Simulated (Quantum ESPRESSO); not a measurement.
# GaSb (F-43m): zone-centre phonons

Aim: the zone-centre modes of GaSb (F-43m).

Method: DFT LDA, scalar-relativistic, plane waves, GBRV ultrasoft pseudopotentials, in Quantum ESPRESSO 7.5.

The database entry behind the starting cell differs from later determinations by our own check (about 0.4 % long), so it need not match the best structure at ambient conditions.

### Step 1. Starting point

The structure is cubic, space group F-43m (No. 216). The conventional cell has a = 6.118 Å, b = 6.118 Å, c = 6.118 Å, α = 90.00°, β = 90.00°, γ = 90.00°. Ga has 4 Sb at 2.65 Å nearest. Nearest to Sb lie 4 Ga at 2.65 Å. Farther neighbours are not listed.

### Step 2. A probe with smearing

A cheap run with smearing and empty bands tells whether the crystal has a gap, which decides between fixed occupations and smearing later on.

probe.in

```
&control
   calculation = 'scf'
   prefix = 'x'
   outdir = './tmp'
   pseudo_dir = './pseudo'
   tprnfor = .true.
   tstress = .true.
   verbosity = 'high'
/
&system
   ibrav = 2
   celldm(1) = 11.56134443
   nat = 2
   ntyp = 2
   ecutwfc = 50.0
   ecutrho = 400.0
   occupations = 'smearing'
   smearing = 'gaussian'
   degauss = 0.01
/
&electrons
   conv_thr = 1.0d-07
   mixing_beta = 0.7
   electron_maxstep = 100
/
ATOMIC_SPECIES
 Ga     69.7230  Ga.upf
 Sb    121.7600  Sb.upf
ATOMIC_POSITIONS crystal
 Ga     0.000000000   0.000000000   0.000000000
 Sb     0.250000000   0.250000000   0.250000000
K_POINTS automatic
 6 6 6 1 1 1
```

Started as:

```sh
$ OMP_NUM_THREADS=1 mpirun -n 4 pw.x -nk 4 -in probe.in > probe.out
```

The program printed:

```text
[banners, grids, parts of the stress and lines that vanish by symmetry left out]
Program PWSCF v.7.5
     bravais-lattice index     =            2
     lattice parameter (alat)  =      11.5613  a.u.
[...]
kinetic-energy cutoff     =      50.0000  Ry
     charge density cutoff     =     400.0000  Ry
     scf convergence threshold =      1.0E-07
[...]
Exchange-correlation=  SLA  PZ   NOGX NOGC
                           (   1   1   0   0   0   0   0)
[...]
24 Sym. Ops. (no inversion) found
[...]
(     0          1          0      )
                  (     0          0          1      )
[...]
(  0.0000000  1.0000000  0.0000000 )
                  (  0.0000000  0.0000000  1.0000000 )
[...]
(     1          0         -1      )
                  (     0          0         -1      )
[...]
(  0.0000000  1.0000000  0.0000000 )
[...]
(    -1          0          1      )
                  (    -1          0          0      )
[...]
(  0.0000000  0.0000000  1.0000000 )
                  (  0.0000000 -1.0000000  0.0000000 )
[...]
number of k points=    28  Gaussian smearing, width (Ry)=  0.0100
[...]
End of self-consistent calculation
[...]
the Fermi energy is     8.0469 ev
!    total energy              =    -599.56211967 Ry
[...]
convergence has been achieved in  10 iterations
[...]
atom    1 type  1   force =     0.00000000    0.00000000    0.00000000
     atom    2 type  2   force =    -0.00000000    0.00000000    0.00000000
[...]
Total force =     0.000000     Total SCF correction =     0.000000
[...]
total   stress  (Ry/bohr**3)                   (kbar)     P=      -18.69
[...]
XML data file, charge density, pseudopotentials, collected wavefunctions

   JOB DONE.
```

The job ended after 8.7 s (4 MPI ranks of Arm Neoverse V2, shared host; 35 s of CPU time).

Numbers from this step:

| Quantity | Value |
| --- | --- |
| volume per atom | 28.62 Å³ |
| pressure | -1.869 GPa |
| gap on the k-mesh | 0.4567 eV |

A gap of 0.46 eV opens on this mesh, so the crystal is taken as an insulator; the start stands at -1.9 GPa.

### Step 3. Relaxation

The relaxation runs at a cutoff a fifth above that of the response, since stress converges more slowly with the basis than frequencies do. Forces and stress are brought to rest with tight thresholds.

relax.in

```
&control
   calculation = 'vc-relax'
   prefix = 'x'
   outdir = './tmp'
   pseudo_dir = './pseudo'
   tprnfor = .true.
   tstress = .true.
   forc_conv_thr = 2.0d-05
   etot_conv_thr = 1.0d-07
   nstep = 40
/
&system
   ibrav = 2
   celldm(1) = 11.56134443
   nat = 2
   ntyp = 2
   ecutwfc = 60
   ecutrho = 480.0
   occupations = 'fixed'
   nbnd = 19
/
&electrons
   conv_thr = 1.0d-11
   mixing_beta = 0.7
   electron_maxstep = 100
/
&ions
/
&cell
   press_conv_thr = 0.2
/
ATOMIC_SPECIES
 Ga     69.7230  Ga.upf
 Sb    121.7600  Sb.upf
ATOMIC_POSITIONS crystal
 Ga     0.000000000   0.000000000   0.000000000
 Sb     0.250000000   0.250000000   0.250000000
K_POINTS automatic
 10 10 10 1 1 1
```

Started as:

```sh
$ OMP_NUM_THREADS=1 mpirun -n 4 pw.x -nk 4 -in relax.in > relax.out
```

The program printed:

```text
[banners, grids, parts of the stress and lines that vanish by symmetry left out]
[banner, memory and clock lines left out]
Program PWSCF v.7.5

[...]
kinetic-energy cutoff     =      60.0000  Ry
     charge density cutoff     =     480.0000  Ry
     scf convergence threshold =      1.0E-11
[...]
energy convergence thresh.=      1.0E-07
     force convergence thresh. =      2.0E-05
     press convergence thresh. =      2.0E-01
     Exchange-correlation=  SLA  PZ   NOGX NOGC
                           (   1   1   0   0   0   0   0)
[...]
24 Sym. Ops. (no inversion) found
[...]
number of k points=   110
[...]
End of self-consistent calculation
[...]
highest occupied, lowest unoccupied level (ev):     7.8817    8.2310
!    total energy              =    -599.56265996 Ry
[...]
convergence has been achieved in  19 iterations
[...]
atom    1 type  1   force =    -0.00000000   -0.00000000   -0.00000000
     atom    2 type  2   force =     0.00000000    0.00000000    0.00000000
     Total force =     0.000000     Total SCF correction =     0.000000
[...]
total   stress  (Ry/bohr**3)                   (kbar)     P=      -17.77
[...]
number of bfgs steps    =   0
[...]
CELL_PARAMETERS (alat= 11.56134443)
[...]
ATOMIC_POSITIONS (crystal)
Ga               0.0000000000       -0.0000000000        0.0000000000
Sb               0.2500000000        0.2500000000        0.2500000000
[...]
New effective cutoffs (rho, wfc):  482.57   60.36
[...]
End of self-consistent calculation
[...]
highest occupied, lowest unoccupied level (ev):     8.0042    8.3734
!    total energy              =    -599.56302292 Ry
[...]
convergence has been achieved in   6 iterations
[...]
atom    1 type  1   force =     0.00000000    0.00000000    0.00000000
     atom    2 type  2   force =     0.00000000    0.00000000    0.00000000
     Total force =     0.000000     Total SCF correction =     0.000000
[...]
total   stress  (Ry/bohr**3)                   (kbar)     P=      -13.39
[...]
number of bfgs steps    =   1
[...]
CELL_PARAMETERS (alat= 11.56134443)
[...]
ATOMIC_POSITIONS (crystal)
Ga               0.0000000000       -0.0000000000        0.0000000000
Sb               0.2500000000        0.2500000000        0.2500000000
[...]
New effective cutoffs (rho, wfc):  486.98   60.91
[...]
End of self-consistent calculation
[...]
highest occupied, lowest unoccupied level (ev):     8.1909    8.5906
!    total energy              =    -599.56337194 Ry
[...]
convergence has been achieved in   9 iterations
[...]
atom    1 type  1   force =    -0.00000000   -0.00000000    0.00000000
     atom    2 type  2   force =    -0.00000000    0.00000000   -0.00000000
     Total force =     0.000000     Total SCF correction =     0.000000
[...]
total   stress  (Ry/bohr**3)                   (kbar)     P=       -6.52
[...]
number of bfgs steps    =   2
[...]
CELL_PARAMETERS (alat= 11.56134443)
[...]
ATOMIC_POSITIONS (crystal)
[...]
New effective cutoffs (rho, wfc):  491.15   61.43
[...]
End of self-consistent calculation
[...]
highest occupied, lowest unoccupied level (ev):     8.3683    8.7970
!    total energy              =    -599.56346816 Ry
[...]
convergence has been achieved in   9 iterations
[...]
atom    1 type  1   force =     0.00000000    0.00000000    0.00000000
     atom    2 type  2   force =    -0.00000000   -0.00000000   -0.00000000
     Total force =     0.000000     Total SCF correction =     0.000000
[...]
total   stress  (Ry/bohr**3)                   (kbar)     P=        0.36
[...]
number of bfgs steps    =   3
[...]
CELL_PARAMETERS (alat= 11.56134443)
[...]
ATOMIC_POSITIONS (crystal)
[...]
New effective cutoffs (rho, wfc):  490.94   61.41
[...]
End of self-consistent calculation
[...]
highest occupied, lowest unoccupied level (ev):     8.3591    8.7863
!    total energy              =    -599.56346846 Ry
[...]
convergence has been achieved in   6 iterations
[...]
atom    1 type  1   force =     0.00000000   -0.00000000   -0.00000000
     atom    2 type  2   force =    -0.00000000   -0.00000000   -0.00000000
     Total force =     0.000000     Total SCF correction =     0.000000
[...]
total   stress  (Ry/bohr**3)                   (kbar)     P=       -0.01
[...]
number of bfgs steps    =   4
[...]
small trust_radius: resetting bfgs history
[...]
CELL_PARAMETERS (alat= 11.56134443)
[...]
ATOMIC_POSITIONS (crystal)
[...]
New effective cutoffs (rho, wfc):  490.94   61.41
[...]
End of self-consistent calculation
[...]
highest occupied, lowest unoccupied level (ev):     8.3591    8.7863
!    total energy              =    -599.56346846 Ry
[...]
convergence has been achieved in   2 iterations
[...]
atom    1 type  1   force =    -0.00000000   -0.00000000    0.00000000
     atom    2 type  2   force =     0.00000000    0.00000000    0.00000000
     Total force =     0.000000     Total SCF correction =     0.000000
[...]
total   stress  (Ry/bohr**3)                   (kbar)     P=       -0.00
[...]
bfgs converged in   6 scf cycles and   5 bfgs steps
[...]
End of BFGS Geometry Optimization
     Final enthalpy           =    -599.5634684583 Ry
     File ./tmp/x.bfgs deleted, as requested
[...]
CELL_PARAMETERS (alat= 11.56134443)
[...]
ATOMIC_POSITIONS (crystal)
Ga               0.0000000000       -0.0000000000       -0.0000000000
Sb               0.2500000000        0.2500000000        0.2500000000
[...]
Final scf calculation at the relaxed structure.
[...]
kinetic-energy cutoff     =      60.0000  Ry
     charge density cutoff     =     480.0000  Ry
     scf convergence threshold =      1.0E-13
[...]
press convergence thresh. =      2.0E-01
     Exchange-correlation=  SLA  PZ   NOGX NOGC
                           (   1   1   0   0   0   0   0)
[...]
24 Sym. Ops. (no inversion) found
[...]
number of k points=   110
[...]
c_bands:  1 eigenvalues not converged
     c_bands:  1 eigenvalues not converged
     c_bands:  1 eigenvalues not converged
     c_bands:  1 eigenvalues not converged
[...]
c_bands:  1 eigenvalues not converged
     c_bands:  1 eigenvalues not converged
[...]
End of self-consistent calculation
[...]
highest occupied, lowest unoccupied level (ev):     8.3591    8.7863
!    total energy              =    -599.56337636 Ry
[...]
convergence has been achieved in  20 iterations
[...]
atom    1 type  1   force =     0.00000000    0.00000000    0.00000000
     atom    2 type  2   force =    -0.00000000   -0.00000000   -0.00000000
     Total force =     0.000000     Total SCF correction =     0.000000
[...]
total   stress  (Ry/bohr**3)                   (kbar)     P=        0.31
[...]
XML data file, charge density, pseudopotentials, collected wavefunctions
```

Run time: 3.9 min. Hardware: 4 MPI ranks.

The steps of the relaxation:

| step | energy less that of the first step (eV) | largest force (eV/Å) | pressure (GPa) | volume (Å³) |
| --- | --- | --- | --- | --- |
| 1 | 0.0000 | 0.0000 | -1.78 | 57.25 |
| 2 | -0.0049 | 0.0000 | -1.34 | 56.73 |
| 3 | -0.0097 | 0.0000 | -0.65 | 55.96 |
| 4 | -0.0110 | 0.0000 | 0.04 | 55.25 |
| 5 | -0.0110 | 0.0000 | 0.00 | 55.29 |
| 6 | -0.0110 | 0.0000 | 0.00 | 55.29 |
| 7 | -0.0097 | 0.0000 | 0.03 | 55.29 |

| conventional cell, symmetrised | before | after | change |
| --- | --- | --- | --- |
| a (Å) | 6.118 | 6.047 | -1.2 % |
| b (Å) | 6.118 | 6.047 | -1.2 % |
| c (Å) | 6.118 | 6.047 | -1.2 % |
| volume (Å³/atom) | 28.62 | 27.64 | -3.4 % |

The relaxed structure:

```xyz
2
Lattice="-3.0236 0.0000 3.0236 0.0000 3.0236 3.0236 -3.0236 3.0236 0.0000" Properties=species:S:1:pos:R:3 pbc="T T T"
Ga    0.0000    0.0000    0.0000
Sb   -1.5118    1.5118    1.5118
```

The last row of the table of steps is pw.x's closing run on a basis chosen anew for the final cell, so its energy can jump.

Numbers from this step:

| Property | Result |
| --- | --- |
| volume per atom | 27.64 Å³ |
| pressure | 0.031 GPa |
| gap on the k-mesh | 0.4272 eV |

The volume changes by -3.4 % from the cell with which this run began.

### Step 4. Self-consistent run for the response

Perturbation theory inherits every error of the wavefunctions, so the threshold is set near the limit of the arithmetic. With a gap, occupations are fixed, which also allows the response to an electric field.

scf.in

```
&control
   calculation = 'scf'
   prefix = 'x'
   outdir = './tmp'
   pseudo_dir = './pseudo'
   tprnfor = .true.
   tstress = .true.
/
&system
   ibrav = 2
   celldm(1) = 11.4277232
   nat = 2
   ntyp = 2
   ecutwfc = 50.0
   ecutrho = 400.0
   occupations = 'fixed'
   nbnd = 19
/
&electrons
   conv_thr = 1.0d-12
   mixing_beta = 0.7
   electron_maxstep = 100
/
ATOMIC_SPECIES
 Ga     69.7230  Ga.upf
 Sb    121.7600  Sb.upf
ATOMIC_POSITIONS crystal
 Ga     0.000000000   0.000000000   0.000000000
 Sb     0.250000000   0.250000000   0.250000000
K_POINTS automatic
 8 8 8 1 1 1
```

Started as:

```sh
$ OMP_NUM_THREADS=1 mpirun -n 4 pw.x -nk 4 -in scf.in > scf.out
```

The program printed:

```text
[banners, grids, parts of the stress and lines that vanish by symmetry left out]
[banner, memory and clock lines left out]
Program PWSCF v.7.5

[...]
kinetic-energy cutoff     =      50.0000  Ry
     charge density cutoff     =     400.0000  Ry
     scf convergence threshold =      1.0E-12
[...]
Exchange-correlation=  SLA  PZ   NOGX NOGC
                           (   1   1   0   0   0   0   0)
[...]
24 Sym. Ops. (no inversion) found
[...]
number of k points=    60
[...]
End of self-consistent calculation
[...]
highest occupied, lowest unoccupied level (ev):     8.3327    8.7965
!    total energy              =    -599.56288638 Ry
[...]
convergence has been achieved in  19 iterations
[...]
atom    1 type  1   force =     0.00000000    0.00000000    0.00000000
     atom    2 type  2   force =     0.00000000    0.00000000    0.00000000
     Total force =     0.000000     Total SCF correction =     0.000000
[...]
total   stress  (Ry/bohr**3)                   (kbar)     P=       -0.72
[...]
XML data file, charge density, pseudopotentials, collected wavefunctions
```

Elapsed: 24 s, on 4 MPI ranks; 96 s of CPU time.

Numbers from this step:

| Item | Value |
| --- | --- |
| pressure | -0.072 GPa |
| gap on the k-mesh | 0.4638 eV |

The cell stands at -0.072 GPa, close enough for phonons.

(Continued in part 2 of 2.)

[Host names and launcher messages were left out of these logs when they were recorded.]

[Logs are printed without paths, hosts, clocks, repeated set-up lines and the standing remarks that a program may print on its own settings, such as how far it seeks lower states.]

[Hosts, paths, dates, database ids (printed as entryN), source tags and the programs' standing remarks are cut or masked in the printed files.]
